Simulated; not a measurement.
## SiO2 (Cristobalite): what the settings do to the optical spectrum

Settings are changed, step by step, from a base run on SiO2 (Cristobalite). The cell comes from an older database entry, whose edges can differ from later determinations, mostly by under a per cent.

Main program and level: unnamed code; DFT, PBE, plane-wave PAW, default files, scalar-relativistic, independent-particle optical response without local fields.

Most raw output is cut from this account.

The database entry behind the starting cell lists a temperature of 340 K, so it need not match the best structure at ambient conditions.

## (1) The starting structure

Symmetry: P4_12_12, No. 92, tetragonal system. The conventional cell has a = 4.982 Å, b = 4.982 Å, c = 6.963 Å, α = 90.00°, β = 90.00°, γ = 90.00°. Nearest to Si lie 4 O at 1.60 to 1.61 Å. O has 2 Si at 1.60 to 1.61 Å nearest. Farther neighbours and most contacts between anions are not listed.

## (2) Spectrum

The spectrum is a sum over vertical transitions between filled and empty bands at the fixed density, so many empty bands are needed.

input.yaml

```yaml
crystal:
  lattice:
    - [4.982, 0.0, 0.0]
    - [0.0, 4.982, 0.0]
    - [0.0, 0.0, 6.963]
  atoms:
    - { symbol: Si, position: [0.79897, 0.20103, 0.75] }
    - { symbol: Si, position: [0.70103, 0.70103, 0.5] }
    - { symbol: Si, position: [0.20103, 0.79897, 0.25] }
    - { symbol: Si, position: [0.29897, 0.29897, 0.0] }
    - { symbol: O, position: [0.10347, 0.23989, 0.82187] }
    - { symbol: O, position: [0.26011, 0.60347, 0.07187] }
    - { symbol: O, position: [0.89653, 0.76011, 0.32187] }
    - { symbol: O, position: [0.73989, 0.39653, 0.57187] }
    - { symbol: O, position: [0.60347, 0.26011, 0.92813] }
    - { symbol: O, position: [0.76011, 0.89653, 0.67813] }
    - { symbol: O, position: [0.39653, 0.73989, 0.42813] }
    - { symbol: O, position: [0.23989, 0.10347, 0.17813] }
kpoints:
  mp_grid: { grid: [5, 5, 4] }
scf:
  occupations: { method: fixed }
hamiltonian:
  xc: pbe
  pseudopotentials: { kind: paw }
output:
  optics:
    e_range: [0, 14]
    de: 0.05
    sigma: 0.1
    nscf_kmesh: { grid: [4, 4, 4] }
    bands: { spectra_wanted_up_to: 14 }
```

Launch:

```console
$ dft run input.yaml --threads 4 --pin off --max-ram 8192MiB --backend cpu --events-out ev --progress --plain --runs-dir out
```

Run time: 33 s. Hardware: 4 threads of AMD EPYC 9R14 (Zen 4), shared host; peak memory 1.5 GiB; 2.1 min of CPU time.

Numbers from this step:

| Property | Result |
| --- | --- |
| electronic dielectric constant ε∞, mean over x, y and z (by symmetry where fewer were run) | 2.360 |
| absorption onset, first axis (α over 10⁴ cm⁻¹, or the direct gap if that lies higher) | 7.410 eV |
| main peak of Im epsilon, first axis | 10.40 eV |
| least direct gap on the mesh | 5.761 eV |
| bands summed | 78 |
| spectra valid up to | 22.71 eV |
| program's estimate of the k-sum error in Im epsilon | 0.05 % |
| electrons in the f-sum | 33.19 |

The Im ε has structure finer than the step of the table below, so its rows give means over 0.5 eV, whole bins alone (the curve runs from 0 to 14 eV). Peaks (eV: height): E ∥ x or y 10.40: 3.68, 11.80: 2.55; E ∥ z 9.65: 3.31, 11.10: 2.60, 13.85: 2.73.

Im ε against photon energy; means over each step:

```csv
photon energy (eV),E ∥ x or y,E ∥ z
5.5,0,0
6.0,0.00100,3.1e-4
6.5,0.00634,0.00366
7.0,0.0203,0.0196
7.5,0.142,0.132
8.0,0.543,0.561
8.5,0.845,0.879
9.0,1.45,1.42
9.5,2.11,2.62
10.0,2.41,2.61
10.5,3.25,2.41
11.0,2.52,2.36
11.5,2.31,2.28
12.0,2.32,2.16
12.5,1.91,2.01
13.0,1.67,1.88
13.5,1.63,2.16
```

## (3) Functional LDA

The cell stays as it is, so only the potential changes with the functional.

This step: DFT, LDA, plane-wave PAW, default files, scalar-relativistic, independent-particle optical response without local fields.

Edit input.yaml of step 2 so:

```diff
@@ -23,3 +23,3 @@
 hamiltonian:
-  xc: pbe
+  xc: lda
   pseudopotentials: { kind: paw }
```

Wall time 33 s (4 threads); peak memory 1.5 GiB.

This step gave:

| Item | Value |
| --- | --- |
| electronic dielectric constant ε∞, mean over x, y and z (by symmetry where fewer were run) | 2.410 |
| absorption onset, first axis (α over 10⁴ cm⁻¹, or the direct gap if that lies higher) | 7.202 eV |
| main peak of Im epsilon, first axis | 10.14 eV |
| least direct gap on the mesh | 5.517 eV |
| bands summed | 79 |
| spectra valid up to | 22.80 eV |
| program's estimate of the k-sum error in Im epsilon | 0.04 % |
| electrons in the f-sum | 33.40 |

The runs together, line E ∥ x or y. The Im ε, E ∥ x or y by photon energy; read off at these points:

```csv
photon energy (eV),base run,functional LDA
5.50,0,0
6.00,4.9e-4,0.00329
6.50,0.00601,0.0106
7.00,0.0195,0.0320
7.50,0.0882,0.352
8.00,0.547,0.688
8.50,0.839,1.02
9.00,1.36,2.08
9.50,2.08,2.09
10.00,2.33,3.17
10.15,2.83,3.82
10.40,3.68,3.08
10.50,3.34,3.01
11.00,2.47,2.31
11.50,2.31,2.67
11.80,2.55,2.36
12.00,2.36,2.09
12.50,1.87,1.88
13.00,1.67,1.59
13.50,1.66,1.71
14.00,1.58,1.97
```

ε∞ goes from 2.36 to 2.41, the least direct gap goes from 5.76 to 5.52 eV, the onset goes from 7.41 to 7.20 eV and the main peak goes from 10.4 to 10.1 eV, at about the same cost.

## (4) Functional r2SCAN

r2SCAN is a meta-GGA; through the kinetic-energy density it tends to open gaps somewhat over a GGA.

This step: DFT, r2SCAN, plane-wave PAW, default files, scalar-relativistic, independent-particle optical response without local fields.

Edit input.yaml of step 3 so:

```diff
@@ -23,3 +23,3 @@
 hamiltonian:
-  xc: lda
+  xc: r2scan
   pseudopotentials: { kind: paw }
```

Wall time 49 s (4 threads); peak memory 2 GiB.

This step gave:

```
electronic dielectric constant ε∞, mean over x, y and z (by symmetry where fewer were run) : 2.228
absorption onset, first axis (α over 10⁴ cm⁻¹, or the direct gap if that lies higher)      : 8.075 eV
main peak of Im epsilon, first axis                                                        : 11.35 eV
least direct gap on the mesh                                                               : 6.372 eV
bands summed                                                                               : 77
spectra valid up to                                                                        : 23.66 eV
program's estimate of the k-sum error in Im epsilon                                        : 0.06 %
electrons in the f-sum                                                                     : 33.99
```

The runs together, line E ∥ x or y. Im ε, E ∥ x or y against photon energy; read off at these points:

```csv
photon energy (eV),base run,functional r2SCAN
5.750,0,0
6.000,4.9e-4,0
6.250,0.00322,0
6.500,0.00601,2.7e-5
6.750,0.0107,0.00161
7.000,0.0195,0.00347
7.250,0.0334,0.00619
7.500,0.0882,0.0107
7.750,0.375,0.0192
8.000,0.547,0.0320
8.250,0.692,0.187
8.500,0.839,0.395
8.750,1.02,0.524
9.000,1.36,0.636
9.250,2.06,0.752
9.500,2.08,0.881
9.750,2.11,1.09
10.000,2.33,1.52
10.250,3.06,1.74
10.400,3.68,1.83
10.500,3.34,1.77
10.750,2.89,1.80
11.000,2.47,2.34
11.250,2.16,3.09
11.350,2.09,3.50
11.500,2.31,2.84
11.750,2.54,2.46
11.800,2.55,2.40
12.000,2.36,2.49
12.250,2.05,2.05
12.500,1.87,2.64
12.750,1.85,2.63
13.000,1.67,1.86
13.250,1.56,1.81
13.500,1.66,1.59
13.750,1.71,1.64
14.000,1.58,1.49
```

ε∞ goes from 2.36 to 2.23, the least direct gap goes from 5.76 to 6.37 eV, the onset goes from 7.41 to 8.08 eV and the main peak goes from 10.4 to 11.3 eV, at 1.5 times the base run's time.

## (5) Static response with local fields, r2SCAN

Perturbation theory gives the static response with local fields and the functional's kernel, and it needs no empty bands.

This step: DFT, r2SCAN, plane-wave PAW, default files, scalar-relativistic, static field response by perturbation theory with local fields.

Edit input.yaml of step 4 so:

```diff
@@ -25,8 +25,2 @@
   pseudopotentials: { kind: paw }
-output:
-  optics:
-    e_range: [0, 14]
-    de: 0.05
-    sigma: 0.1
-    nscf_kmesh: { grid: [4, 4, 4] }
-    bands: { spectra_wanted_up_to: 14 }
+dielectric: {}
```

The job ended after 78 s (4 threads; peak memory 3 GiB; 5.1 min of CPU time).

Read-outs, printed or worked out from the files:

* electronic dielectric constant ε∞, mean over x, y and z (by symmetry where fewer were run): 2.180

ε∞ with local fields:

```
2.18 0.00 0.00
0.00 2.18 0.00
0.00 0.00 2.18
```

Diagonal elements. Born, by row:

```csv
atom,Z*xx (e),Z*yy (e),Z*zz (e)
Si1,3.35,3.35,3.318
Si2,3.35,3.35,3.318
Si3,3.35,3.35,3.318
Si4,3.35,3.35,3.318
O5,-2.294,-1.056,-1.659
O6,-1.056,-2.294,-1.659
O7,-2.294,-1.056,-1.659
O8,-1.056,-2.294,-1.659
O9,-2.294,-1.056,-1.659
O10,-1.056,-2.294,-1.659
O11,-2.294,-1.056,-1.659
O12,-1.056,-2.294,-1.659
```

The principal values of the ε∞ with local fields are 2.18, 2.18 and 2.18.

## (6) Cost and result

Missteps, static runs and runs along another axis are left out of this table.

Times are for 4 threads of AMD EPYC 9R14 (Zen 4), shared host. The runs compared:

```csv
no.,run,"electronic dielectric constant ε∞, mean over x, y and z (by symmetry where fewer were run)",least direct gap on the mesh (eV),"absorption onset, first axis (α over 10⁴ cm⁻¹, or the direct gap if that lies higher) (eV)","main peak of Im epsilon, first axis (eV)",time,memory (GiB)
1,spectrum,2.360,5.761,7.410,10.40,33 s,1.5
2,functional LDA,2.410,5.517,7.202,10.14,33 s,1.5
3,functional r2SCAN,2.228,6.372,8.075,11.35,49 s,2.0
```

## (7) Results

```yaml
electronic_dielectric_constant_eps_infinity_mean_over_x_y_and_z_by_symmetry_where_fewer_were_run_independent_particles: 2.36
absorption_onset_first_axis_alpha_over_1e4_cm_minus1_or_the_direct_gap_if_that_lies_higher: 7.41 eV
main_peak_of_im_epsilon_first_axis: 10.4 eV
electronic_dielectric_constant_eps_infinity_mean_over_x_y_and_z_by_symmetry_where_fewer_were_run_static_response_with_local_fields_r2scan: 2.18
```

**Reading.** ε∞ moves most in “functional r2SCAN” (-6 %) and “functional LDA” (+2 %). The absorption coefficient passes 10⁴ cm⁻¹ only at 7.41 eV, 1.65 eV above the least direct gap: the lowest transitions are weak or forbidden for this polarisation, or few states take part. Across the runs of step 6 the electronic dielectric constant ε∞, mean over x, y and z (by symmetry where fewer were run) runs from 2.23 (functional r2SCAN) to 2.41 (functional LDA). In the base spectrum excitons and phonon-assisted transitions are missing, and so are local fields; PBE gaps are as a rule too small, which pulls the onset down and ε∞ up. In the base run ε includes the program's bounded estimate of what the bands above those summed add.

[Logs are printed without paths, hosts, clocks, repeated set-up lines and the standing remarks that a program may print on its own settings, such as how far it seeks lower states.]

[Hosts, paths, dates, database ids (printed as entryN), source tags and the programs' standing remarks are cut or masked in the printed files.]
